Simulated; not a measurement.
# V_O-H (0) in a 72-atom cell of SiO2 (P3_121)

Aim: the structure, spin and electronic states of V_O-H in SiO2 (P3_121) with charge 0. The model is a cell of 72 host atoms with 1 O taken out and 1 H put in.

Main program and level: unnamed code; plane-wave PAW DFT, r2SCAN; relaxation and single points of a defect supercell.

### 1. The starting structure

The cell holds 72 atoms: 24 Si, 47 O and 1 H. Cell: a = 9.842 Å, b = 9.842 Å, c = 10.833 Å, α = 90.0°, β = 90.0°, γ = 120.0°. It derives from SiO2 (space group P3_121). Nearest the centre at fractional (0.293, 0.428, 0.559): H72 at 0.09 Å, Si10 at 1.61 Å, Si29 at 1.62 Å, O15 at 2.62 Å, O33 at 2.62 Å, O9 at 2.62 Å, O34 at 2.64 Å, O4 at 2.65 Å.

Coordinates:

```xyz
72
Lattice="9.8422 0.0000 0.0000 -4.9211 8.5236 0.0000 0.0000 0.0000 10.8331" Properties=species:S:1:pos:R:3 pbc="T T T"
Si    1.3066    2.2631    0.0000
Si   -1.1539    1.9987    3.6110
Si    2.3079    0.0000    1.8055
O     0.3072    1.7610    4.2497
O     0.7818    3.6474    0.6387
O    -1.0891    3.1152    2.4442
O     1.3715    1.1466    1.1668
O     3.2424    0.6144    2.9723
O     2.7678    2.5008    4.7778
Si    1.3066    2.2631    5.4165
Si   -1.1539    1.9987    9.0276
Si    2.3079    0.0000    7.2220
O     0.3072    1.7610    9.6663
O    -1.0891    3.1152    7.8608
O     1.3715    1.1466    6.5833
O     3.2424    0.6144    8.3889
O     2.7678    2.5008   10.1944
Si   -1.1539    6.5249    0.0000
Si   -3.6145    6.2605    3.6110
Si   -0.1527    4.2618    1.8055
O    -2.1533    6.0228    4.2497
O    -1.6787    7.9092    0.6387
O    -3.5496    7.3770    2.4442
O    -1.0891    5.4084    1.1668
O     0.7818    4.8762    2.9723
O     0.3072    6.7626    4.7778
Si   -1.1539    6.5249    5.4165
Si   -3.6145    6.2605    9.0276
Si   -0.1527    4.2618    7.2220
O    -2.1533    6.0228    9.6663
O    -1.6787    7.9092    6.0552
O    -3.5496    7.3770    7.8608
O    -1.0891    5.4084    6.5833
O     0.7818    4.8762    8.3889
O     0.3072    6.7626   10.1944
Si    6.2277    2.2631    0.0000
Si    3.7672    1.9987    3.6110
Si    7.2290    0.0000    1.8055
O     5.2283    1.7610    4.2497
O     5.7029    3.6474    0.6387
O     3.8320    3.1152    2.4442
O     6.2926    1.1466    1.1668
O     8.1635    0.6144    2.9723
O     7.6889    2.5008    4.7778
Si    6.2277    2.2631    5.4165
Si    3.7672    1.9987    9.0276
Si    7.2290    0.0000    7.2220
O     5.2283    1.7610    9.6663
O     5.7029    3.6474    6.0552
O     3.8320    3.1152    7.8608
O     6.2926    1.1466    6.5833
O     8.1635    0.6144    8.3889
O     7.6889    2.5008   10.1944
Si    3.7672    6.5249    0.0000
Si    1.3066    6.2605    3.6110
Si    4.7684    4.2618    1.8055
O     2.7678    6.0228    4.2497
O     3.2424    7.9092    0.6387
O     1.3715    7.3770    2.4442
O     3.8320    5.4084    1.1668
O     5.7029    4.8762    2.9723
O     5.2283    6.7626    4.7778
Si    3.7672    6.5249    5.4165
Si    1.3066    6.2605    9.0276
Si    4.7684    4.2618    7.2220
O     2.7678    6.0228    9.6663
O     3.2424    7.9092    6.0552
O     1.3715    7.3770    7.8608
O     3.8320    5.4084    6.5833
O     5.7029    4.8762    8.3889
O     5.2283    6.7626   10.1944
H     0.7522    3.7229    6.0918
```

The host's dielectric constants go in as inputs: (2.49, 2.49, 2.52) for the electrons alone, (4.64, 4.64, 4.86) with the ions, computed on the host (DFPT, PBEsol, on the r2SCAN cell), and a cell off the functional's own equilibrium shifts the ionic part.

The cell's shortest repeat is 9.8 Å.

Spin is on, and the cell's moment is fixed at 1 μB.

### 2. Geometry, r2SCAN

Each atom starts 0.05 Å or so off its site in a random direction. Forces are taken at one point at (¼, ¼, ¼). The electron count is odd, so at least one spin is unpaired; this run locks the moment at 1 μB.

File q0_M1.relax/input.yaml:

```yaml
crystal:
  lattice:
    - [4.92110207, 0.0, 0.0]
    - [-2.46055103, 4.2617994, 0.0]
    - [0.0, 0.0, 5.41653476]
  atoms:
    - { symbol: Si, position: [0.53102872, 0.53102872, 0.0] }
    - { symbol: Si, position: [0.0, 0.46897128, 0.66666667] }
    - { symbol: Si, position: [0.46897128, 0.0, 0.33333333] }
    - { symbol: O, position: [0.26903805, 0.413213, 0.78458424] }
    - { symbol: O, position: [0.586787, 0.85582505, 0.11791757] }
    - { symbol: O, position: [0.14417495, 0.73096195, 0.4512509] }
    - { symbol: O, position: [0.413213, 0.26903805, 0.21541576] }
    - { symbol: O, position: [0.73096195, 0.14417495, 0.5487491] }
    - { symbol: O, position: [0.85582505, 0.586787, 0.88208243] }
  supercell: [2, 2, 2]
  defects:
    - { vacancy: 13 }
    - { interstitial: { symbol: H, position: [0.294817, 0.436772, 0.562337] } }
basis:
  ecutwfc: 500
  xc_grid: 2
hamiltonian:
  xc: r2scan
  pseudopotentials: { kind: paw, paw: { folder: soft_1 } }
kpoints:
  mp_grid: { grid: [1, 1, 1], shift: [0.25, 0.25, 0.25] }
magnetization:
  spin_polarized: true
  initial_magnetization: 1
  spin_locking: { lock_magnetization: hard }
scf:
  occupations: { method: fixed }
  max_iter: 60
output:
  forces: true
  charged_corrections:
    epsilon: [2.49, 2.49, 2.52]
    static_epsilon: [4.64, 4.64, 4.86]
    defect_position: [0.293394, 0.427913, 0.558959]
relax:
  f_tol: 0.02
  max_steps: 80
  random_displacement: { amplitude: 0.05, seed: 9245 }
checkpoint:
  write: "../q0_M1.relax.run"
  compress: false
  write_wavefunctions: true
  write_every: 100000
```

Command:

```
$ dft run input.yaml --threads 8 --pin off --max-ram 15073MiB --backend cpu --events-out ev --progress --plain --runs-dir out
```

Numbers of over 12 decimals in the logs are rounded to 6 here.

What it wrote:

```text
[... repeated set-up lines and file paths are left out, and long positions are rounded to six places ...]
Warning: This run holds its total moment fixed (magnetization.spin_locking.lock_magnetization: hard) and mixes its density by anderson or broyden (scf.mixing.algorithm, typed or taken by auto). [...]
Engine: dft, aarch64-unknown-linux-gnu
Pseudopotentials: kind: paw
Pseudopotential: Si, paw, valence charge 4, recommended cutoff 500 eV (meta_gga), soft_1/Si.paw
Pseudopotential: O, paw, valence charge 6, recommended cutoff 500 eV (meta_gga), soft_1/O.paw
Pseudopotential: H, paw, valence charge 1, recommended cutoff 500 eV (meta_gga), soft_1/H.paw
Functional definition: r2SCAN
  parameter k0 = 0.174
  parameter k1 = 0.065
  parameter a1 = 4.9479
  exchange = r2scan_x(k0 = k0, k1 = k1, a1 = a1)
  correlation = r2scan_c
Crystal: 72 atoms, lattice volume = 908.797 Å³
Basis set: ecut = 500 eV, 23025 PW (Γ), exchange–correlation on 144×144×160 points (8 copies of the dense FFT grid, shifted against one another)
Bands: 262, of which v1, the nominal top of the filled ones, is band 190 counted from 1 (189 counted from 0)
Symmetry: 1 space group operations
k-points: 1
Non-local potential: Si, projectors of the file, l = 0: 2, l = 1: 2, l = 2: 1
Non-local potential: O, projectors of the file, l = 0: 2, l = 1: 2, l = 2: 1
Non-local potential: H, projectors of the file, l = 0: 2, l = 1: 1
PAW form: soft (Blöchl's): semilocal exchange-correlation on the pseudo side does not see the compensation charge
PAW frozen core: Si, regenerated for the run's functional (the file was generated under x = pbe(κ = 0.804, μ = 0.219515), c = pbe(β = 0.066725))
PAW frozen core: O, regenerated for the run's functional (the file was generated under x = pbe(κ = 0.804, μ = 0.219515), c = pbe(β = 0.066725))
PAW one-centre angular grid: Si, 302 points (default); XC on 160 Gauss nodes
PAW one-centre angular grid: O, 302 points (default); XC on 160 Gauss nodes
PAW one-centre angular grid: H, 302 points (default); XC on 160 Gauss nodes
Initial density: superposition of atomic densities (chi_scale 0.1, normalization cell, long waves kept (reshape's long-wave potential 0.26 eV rms))
Starting moments: Σ|m| = 1 μB on 72 of 72 sites
Initial wavefunctions: pseudopotential atomic-orbital guess
Functional: x = r2scan, c = r2scan; τ floored in thin density (d = 2e-4 eV/Å³)
SCF iter   1: F=—  HF=-42190.253491 eV  |F-HF|=—  |Δ(HF+E_count)|=         —  Δρ=6.51e-2 (↑6.44e-2 ↓6.51e-2)  dr2=1.39e2  dr2_τ=4.01e0  dr2_m=1.60e-1  M=1.000 μB ∫|m|=1.043 μB  β_m=1.20  ethr=3.10e-3  ⟨swp⟩=6.0  Hψ=1728  notcnv=0  defer=138
preconditioner: auto → Resta (q_TF=auto, 2.358 Å⁻¹)  ε∞=2.9  [insulator: Δε(μ)=2.481 eV  Ē_g=15.150 eV  n_scr=212 (ndim 8)  ℏωp=20.8 eV  f_vac=0.003  ε∞_Penn≈2.9]
spin=Collinear: Resta preconditioning applied to the charge; magnetization (m = ρ↑ − ρ↓) channel mixes plain (no charge-response kernel on spin).
SCF iter   2: F=—  HF=-42163.763117 eV  |F-HF|=—  |Δ(HF+E_count)|=    2.65e1  Δρ=3.22e-2 (↑3.22e-2 ↓3.22e-2)  dr2=3.63e1  dr2_τ=4.10e-1  dr2_m=3.59e-3  M=1.000 μB ∫|m|=1.120 μB  β_m=1.20  ethr=3.10e-3  ⟨swp⟩=3.5  Hψ=938  notcnv=0  defer=140  κ⁻¹=1.0e0(r=1)
SCF iter   3: F=—  HF=-42161.014009 eV  |F-HF|=—  |Δ(HF+E_count)|=    2.75e0  Δρ=1.63e-2 (↑1.63e-2 ↓1.63e-2)  dr2=5.15e0  dr2_τ=8.59e-2  dr2_m=2.62e-3  M=1.000 μB ∫|m|=1.130 μB  β_m=1.20  ethr=3.10e-3  ⟨swp⟩=3.0  Hψ=844  notcnv=0  defer=140  κ⁻¹=5.1e-2(r=2)
SCF iter   4: F=—  HF=-42161.560579 eV  |F-HF|=—  |Δ(HF+E_count)|=   5.47e-1  Δρ=9.96e-3 (↑9.92e-3 ↓9.96e-3)  dr2=1.62e0  dr2_τ=3.60e-2  dr2_m=1.06e-3  M=1.000 μB ∫|m|=1.131 μB  β_m=1.20  ethr=1.36e-3  ⟨swp⟩=2.5  Hψ=494  notcnv=0  defer=141  κ⁻¹=8.0e-3(r=3)
SCF iter   5: F=—  HF=-42161.814550 eV  |F-HF|=—  |Δ(HF+E_count)|=   2.54e-1  Δρ=1.34e-3 (↑1.28e-3 ↓1.34e-3)  dr2=4.60e-2  dr2_τ=1.03e-3  dr2_m=9.58e-4  M=1.000 μB ∫|m|=1.108 μB  β_m=1.20  ethr=4.27e-4  ⟨swp⟩=3.0  Hψ=742  notcnv=0  defer=141  κ⁻¹=2.6e-4(r=4)
SCF iter   6: F=—  HF=-42161.833947 eV  |F-HF|=—  |Δ(HF+E_count)|=   1.94e-2  Δρ=9.25e-4 (↑9.25e-4 ↓9.14e-4)  dr2=2.12e-2  dr2_τ=4.74e-4  dr2_m=1.35e-4  M=1.000 μB ∫|m|=1.098 μB  β_m=1.20  ethr=1.21e-5  ⟨swp⟩=3.0  Hψ=682  notcnv=0  defer=141  κ⁻¹=9.8e-5(r=5)
SCF iter   7: F=—  HF=-42161.846572 eV  |F-HF|=—  |Δ(HF+E_count)|=   1.26e-2  Δρ=2.72e-4 (↑2.65e-4 ↓2.72e-4)  dr2=1.43e-3  dr2_τ=3.34e-5  dr2_m=4.32e-5  M=1.000 μB ∫|m|=1.097 μB  β_m=1.20  ethr=5.60e-6  ⟨swp⟩=3.0  Hψ=684  notcnv=0  defer=141  κ⁻¹=1.0e-5(r=6)
SCF iter   8: F=—  HF=-42161.848231 eV  |F-HF|=—  |Δ(HF+E_count)|=   1.66e-3  Δρ=1.45e-4 (↑1.45e-4 ↓1.43e-4)  dr2=5.43e-4  dr2_τ=8.86e-6  dr2_m=1.98e-6  M=1.000 μB ∫|m|=1.096 μB  β_m=1.20  ethr=3.77e-7  ⟨swp⟩=2.0  Hψ=717  notcnv=0  defer=141  κ⁻¹=3.9e-6(r=7)
SCF iter   9: F=—  HF=-42161.848603 eV  |F-HF|=—  |Δ(HF+E_count)|=   3.72e-4  Δρ=6.34e-5 (↑6.34e-5 ↓6.05e-5)  dr2=9.87e-5  dr2_τ=1.79e-6  dr2_m=1.29e-6  M=1.000 μB ∫|m|=1.097 μB  β_m=1.20  ethr=1.43e-7  ⟨swp⟩=2.0  Hψ=640  notcnv=0  defer=141  κ⁻¹=7.1e-7(r=8)
SCF iter  10: F=—  HF=-42161.848691 eV  |F-HF|=—  |Δ(HF+E_count)|=   8.85e-5  Δρ=2.58e-5 (↑2.56e-5 ↓2.58e-5)  dr2=1.47e-5  dr2_τ=3.98e-7  dr2_m=8.44e-8  M=1.000 μB ∫|m|=1.096 μB  β_m=1.20  ethr=2.61e-8  ⟨swp⟩=2.5  Hψ=672  notcnv=0  defer=141  κ⁻¹=5.4e-7(r=8)
SCF iter  11: F=-42161.848708 eV  HF=-42161.848705 eV  |F-HF|=3.41e-6  |Δ(HF+E_count)|=   1.38e-5  Δρ=1.19e-5 (↑1.13e-5 ↓1.19e-5)  dr2=2.91e-6  dr2_τ=7.87e-8  dr2_m=2.67e-8  M=1.000 μB ∫|m|=1.096 μB  ethr=2.64e-9  ⟨swp⟩=4.0  Hψ=1481  notcnv=0
SCF 1 converged in 11 iterations: F = -42161.848708 eV  dr2 = 2.91e-6
  greatest PAW one-centre occupation: 0.875 electrons in one spin orbital (limit 2), on the O atom at site 8 (counted from 0), in its partial waves of l = 0
relax step   1: F+E_penalty+E_count = -42161.84870823 eV  Δ(F+E_penalty+E_count) = +0.000e0 eV  max|allowed force component| = 4.246e0 eV/Å  Δτ_max = 0.0000 Å  (11 SCF iters, dr2 threshold 1.00e-5 eV, accepted)
[... the SCF cycles and remarks between the steps are left out from here to the last step ...]
relax step   2: F+E_penalty+E_count = -42163.85758963 eV  Δ(F+E_penalty+E_count) = -2.009e0 eV  max|allowed force component| = 2.569e0 eV/Å  Δτ_max = 0.1134 Å  (7 SCF iters, dr2 threshold 1.00e-4 eV, accepted)
relax step   3: F+E_penalty+E_count = -42165.07151785 eV  Δ(F+E_penalty+E_count) = -1.214e0 eV  max|allowed force component| = 7.918e-1 eV/Å  Δτ_max = 0.2000 Å  (8 SCF iters, dr2 threshold 1.00e-4 eV, accepted)
relax step   4: F+E_penalty+E_count = -42165.19077983 eV  Δ(F+E_penalty+E_count) = -1.193e-1 eV  max|allowed force component| = 1.645e-1 eV/Å  Δτ_max = 0.0540 Å  (7 SCF iters, dr2 threshold 5.96e-5 eV, accepted)
relax step   5: F+E_penalty+E_count = -42165.23138193 eV  Δ(F+E_penalty+E_count) = -4.060e-2 eV  max|allowed force component| = 1.288e-1 eV/Å  Δτ_max = 0.1104 Å  (9 SCF iters, dr2 threshold 1.69e-6 eV, accepted)
relax step   6: F+E_penalty+E_count = -42165.23476528 eV  Δ(F+E_penalty+E_count) = -3.383e-3 eV  max|allowed force component| = 1.028e-1 eV/Å  Δτ_max = 0.0646 Å  (9 SCF iters, dr2 threshold 1.04e-6 eV, accepted)
relax step   7: F+E_penalty+E_count = -42165.23868213 eV  Δ(F+E_penalty+E_count) = -3.917e-3 eV  max|allowed force component| = 2.860e-2 eV/Å  Δτ_max = 0.0341 Å  (7 SCF iters, dr2 threshold 6.48e-6 eV, accepted)
SCF iter   1: F=—  HF=-42165.237697 eV  |F-HF|=—  |Δ(HF+E_count)|=         —  Δρ=2.58e-4 (↑2.58e-4 ↓2.51e-4)  dr2=1.52e-3  dr2_τ=3.81e-3  dr2_m=1.17e-5  M=1.000 μB ∫|m|=1.090 μB  β_m=1.20  ethr=4.29e-6  ⟨swp⟩=5.5  Hψ=1043  notcnv=0  defer=141
SCF iter   2: F=—  HF=-42165.238401 eV  |F-HF|=—  |Δ(HF+E_count)|=   7.04e-4  Δρ=1.97e-4 (↑1.97e-4 ↓1.96e-4)  dr2=9.74e-4  dr2_τ=8.07e-6  dr2_m=3.27e-7  M=1.000 μB ∫|m|=1.090 μB  β_m=1.20  ethr=4.02e-7  ⟨swp⟩=2.0  Hψ=909  notcnv=0  defer=141  κ⁻¹=1.0e0(r=1)
SCF iter   3: F=—  HF=-42165.238225 eV  |F-HF|=—  |Δ(HF+E_count)|=   1.76e-4  Δρ=7.46e-5 (↑7.36e-5 ↓7.46e-5)  dr2=1.26e-4  dr2_τ=3.70e-6  dr2_m=3.85e-7  M=1.000 μB ∫|m|=1.090 μB  β_m=1.20  ethr=2.57e-7  ⟨swp⟩=2.0  Hψ=582  notcnv=0  defer=140  κ⁻¹=1.1e-1(r=2)
SCF iter   4: F=—  HF=-42165.238242 eV  |F-HF|=—  |Δ(HF+E_count)|=   1.69e-5  Δρ=2.98e-5 (↑2.94e-5 ↓2.98e-5)  dr2=1.35e-5  dr2_τ=2.66e-7  dr2_m=4.84e-8  M=1.000 μB ∫|m|=1.090 μB  β_m=1.20  ethr=3.31e-8  ⟨swp⟩=2.0  Hψ=721  notcnv=0  defer=134  κ⁻¹=1.0e-3(r=3)
SCF iter   5: F=—  HF=-42165.238981 eV  |F-HF|=—  |Δ(HF+E_count)|=   7.39e-4  Δρ=1.31e-5 (↑1.29e-5 ↓1.31e-5)  dr2=2.86e-6  dr2_τ=6.32e-8  dr2_m=1.78e-8  M=1.000 μB ∫|m|=1.090 μB  β_m=1.20  ethr=3.56e-9  ⟨swp⟩=2.0  Hψ=651  notcnv=0  defer=134  κ⁻¹=3.7e-4(r=4)
SCF iter   6: F=—  HF=-42165.238982 eV  |F-HF|=—  |Δ(HF+E_count)|=   1.19e-6  Δρ=3.55e-6 (↑3.41e-6 ↓3.55e-6)  dr2=2.69e-7  dr2_τ=5.82e-9  dr2_m=5.88e-9  M=1.000 μB ∫|m|=1.090 μB  β_m=1.20  ethr=7.56e-10  ⟨swp⟩=2.0  Hψ=658  notcnv=0  defer=134  κ⁻¹=6.5e-5(r=5)
SCF iter   7: F=-42165.238982 eV  HF=-42165.238982 eV  |F-HF|=9.05e-8  |Δ(HF+E_count)|=   2.40e-7  Δρ=1.80e-6 (↑1.80e-6 ↓1.78e-6)  dr2=7.24e-8  dr2_τ=1.67e-9  dr2_m=5.26e-10  M=1.000 μB ∫|m|=1.090 μB  ethr=2.64e-11  ⟨swp⟩=4.5  Hψ=1576  notcnv=0
SCF 8 converged in 7 iterations: F = -42165.238982 eV  dr2 = 7.24e-8
relax step   8: F+E_penalty+E_count = -42165.23898236 eV  Δ(F+E_penalty+E_count) = -3.002e-4 eV  max|allowed force component| = 1.203e-2 eV/Å  Δτ_max = 0.0106 Å  (7 SCF iters, accepted)
NSCF: frozen V_eff on 1 k-points
the band table was solved once a step of the walk had ended and its energy, with any forces and stress, was formed, with the checks that follow a solve (2874 applications of the Hamiltonian). They found nothing against the state; [...]
iter 1 solved again at ethr=1.92e-11 eV; its pass at ethr=3.10e-3 eV (dr2=7.26e-8 eV) is discarded
SCF iter   1: F=—  HF=-42165.238982 eV  |F-HF|=—  |Δ(HF+E_count)|=         —  Δρ=1.80e-6 (↑1.80e-6 ↓1.78e-6)  dr2=7.25e-8  dr2_τ=1.67e-9  dr2_m=5.26e-10  M=1.000 μB ∫|m|=1.090 μB  β_m=1.20  ethr=1.92e-11  ⟨swp⟩=1.0  Hψ=1460  notcnv=0
SCF iter   2: F=-42165.238982 eV  HF=-42165.238982 eV  |F-HF|=5.51e-8  |Δ(HF+E_count)|=   4.28e-8  Δρ=1.32e-6 (↑1.32e-6 ↓1.32e-6)  dr2=4.34e-8  dr2_τ=8.29e-10  dr2_m=1.81e-11  M=1.000 μB ∫|m|=1.090 μB  ethr=1.91e-11  ⟨swp⟩=3.0  Hψ=1035  notcnv=0
SCF 9 converged in 2 iterations: F = -42165.238982 eV  dr2 = 4.34e-8
NSCF: frozen V_eff on 1 k-points
the band table was solved once a step of the walk had ended and its energy, with any forces and stress, was formed, with the checks that follow a solve (1842 applications of the Hamiltonian). They found nothing against the state; [...]
SCF converged after 2 iterations
Stability not checked: this state was not tested for a lower state beside it, because the mixer in use, unlike msr1, does not test its closes by its own steps (another_mixer; see scf.mixing.algorithm and scf.lower_state_search)
Magnetization: 1.0000 μB (190.0000 up, 189.0000 down)
Absolute magnetization: 1.0937 μB (∫|ρ↑−ρ↓|, with the PAW one-centre terms)
Spin contamination: 0.0047 ħ² per cell (⟨S²⟩ above its minimum at these occupations)
Per-site moments (μB) at R_I (Å): [(4.079683368907635e-6, 0.665717), (9.748649877733555e-5, 0.664724), (5.6991150029670474e-5, 0.663657), [... 69 left out ...]
Free energy (F): -42165.238982 eV
Harris-Foulkes:  -42165.238982 eV  (|F-HF|=5.51e-8)
Internal energy: -42165.238982 eV  (E = F + TS)
E sigma→0 (E₀):  -42165.238982 eV
Fermi energy:    5.682085 (↑ 5.682085, ↓ 1.913221) eV
--- Per-component energies (eV) ---
  E_band       = -1924.939811
  E_kinetic    = 9240.502855
  E_local      = -23361.510526  (includes V_loc(G=0)·N_el)
  E_nonlocal   = 2940.956176
  E_hartree    = 8614.661536
  E_xc         = -4659.255331
  E_vxc        = -6132.709625  (∫ρ·V_xc dr)
  E_paw        = -20238.987426  (= ΣΔE_a)
  E_vpaw       = -2224.484361  (= ΣTr[D̂ρ^β])
  E_aug_tail   = 0.013223  (compensation charges beyond the density's cutoff)
  E_vtau       = 382.967758  (kinetic-family band-sum trace: ∫τ·v_τ [+ j·A + Jᵃ·Aᵃ] dr)
  E_ewald      = -14698.283863
  E_core_change = -3.335627  (= ΣΔE_core)
  E_smearing   = -0.000000  (= −TS)
  E_closure    = -0.000000  (closes the sum)
  Σ components = -42165.238982   (vs F -42165.238982, Δ=0.00e0)
--- Forces (eV/Å), atoms counted from 1 ---
  atom   1  Si     0.00058132     0.00198397    -0.00193256
  atom   2  Si    -0.00715324    -0.00333012    -0.00401994
  [... 1 atom left out ...]
  atom   4  O      0.00164597     0.00702332     0.00062260
  [... 4 atoms left out ...]
  atom   9  O      0.00381762    -0.00486166    -0.00782146
  atom  10  Si     0.00869230     0.00171512     0.01202113
  [... 3 atoms left out ...]
  atom  14  O     -0.00321607     0.00513938     0.00574089
  atom  15  O     -0.00335934    -0.00165191    -0.00031017
  [... 9 atoms left out ...]
  atom  25  O     -0.00069915    -0.00324463     0.00347487
  [... 3 atoms left out ...]
  atom  29  Si     0.00395344    -0.00302482    -0.00557303
  [... 3 atoms left out ...]
  atom  33  O     -0.00914742     0.00562900     0.00221130
  atom  34  O     -0.00135210    -0.00447689    -0.00086430
  [... 37 atoms left out ...]
  atom  72  H      0.00380489     0.00218368    -0.00930642
  max |Σ_I F_I| component: 1.47e-3 eV/Å
--- Band table (eV) ---
  k-point 0 ↑: bands = ["-18.2413", "-18.1001", "-18.0748", "-18.0134", [... 254 left out ...] "14.8089", "14.8607", "14.8922", "14.9625"]
  k-point 0 ↓: bands = ["-18.2377", "-18.0964", "-18.0723", "-18.0083", [... 254 left out ...] "14.8455", "14.8867", "14.9221", "14.9995"]
--- Relaxed structure (8 steps of the walk, 8 accepted, 0 SCFs on fresh bases) ---
  F+E_penalty+E_count = -42165.23898236 eV   max|allowed force component| = 1.203e-2 eV/Å
  atoms:
    - { symbol: Si, position: [0.270098, 0.271236, -0.000225] }
    - { symbol: Si, position: [0.003828, 0.229919, 0.331434] }
    [... 1 atom left out ...]
    - { symbol: O, position: [0.138323, 0.195260, 0.381677] }
    [... 4 atoms left out ...]
    - { symbol: O, position: [0.432357, 0.267021, 0.441831] }
    - { symbol: Si, position: [0.273887, 0.262817, 0.489452] }
    [... 3 atoms left out ...]
    - { symbol: O, position: [0.063413, 0.374044, 0.733838] }
    - { symbol: O, position: [0.206087, 0.142672, 0.607806] }
    [... 9 atoms left out ...]
    - { symbol: O, position: [0.359434, 0.573168, 0.277312] }
    [... 3 atoms left out ...]
    - { symbol: Si, position: [0.223982, 0.514898, 0.676960] }
    [... 3 atoms left out ...]
    - { symbol: O, position: [0.195713, 0.650166, 0.618244] }
    - { symbol: O, position: [0.357504, 0.580298, 0.783254] }
    [... 37 atoms left out ...]
    - { symbol: H, position: [0.277774, 0.449322, 0.575284] }
```

Elapsed: 2.6 min, on 8 threads of Arm Neoverse V2, shared host; peak memory 3.7 GiB.

Relaxation path:

```csv
step,energy less that of the first step (eV),largest force component (eV/Å)
1,0.0000,4.2459
2,-2.0089,2.5685
3,-3.2228,0.7918
4,-3.3421,0.1645
5,-3.3827,0.1288
6,-3.3861,0.1028
7,-3.3900,0.0286
8,-3.3903,0.0120
```

The atoms that moved most (Å, from the sites as typed, ahead of the random displacement, the mean shift of all atoms taken out):

```csv
atom,dx,dy,dz,length
O9,0.177,-0.230,0.006,0.290
H72,-0.226,0.102,0.138,0.283
O33,-0.181,0.128,0.111,0.248
Si29,-0.173,0.122,0.109,0.238
O39,0.178,-0.032,-0.099,0.206
O8,0.145,-0.058,-0.111,0.192
O4,0.097,-0.102,-0.118,0.183
Si37,0.148,-0.087,-0.057,0.181
```

The largest force component ends at 0.0120 eV/Å, within the tolerance of 0.02 eV/Å. The energy fell by 3.39 eV, counted from the randomly displaced start.

The atoms nearest to the centre after the run:

```csv
atom,distance (Å)
H72,0.363
Si10,1.712
Si29,1.849
O15,2.547
O34,2.758
O4,2.787
O14,2.792
O9,2.856
O33,2.868
```

Neighbours of the added atoms: H72: Si29 1.50, Si10 2.04, O34 2.52 Å.

[end of part 1 of 2]

[Logs are printed without paths, hosts, clocks, repeated set-up lines and the standing remarks that a program may print on its own settings, such as how far it seeks lower states.]

[Hosts, paths, dates, database ids (printed as entryN), source tags and the programs' standing remarks are cut or masked in the printed files.]

[A defect's name tells the site on which it was built; relaxed atoms can leave that site.]

[For some hosts the program warned that the k-mesh of the response run may be too coarse for force constants and the static dielectric constant; such warnings are not shown here.]
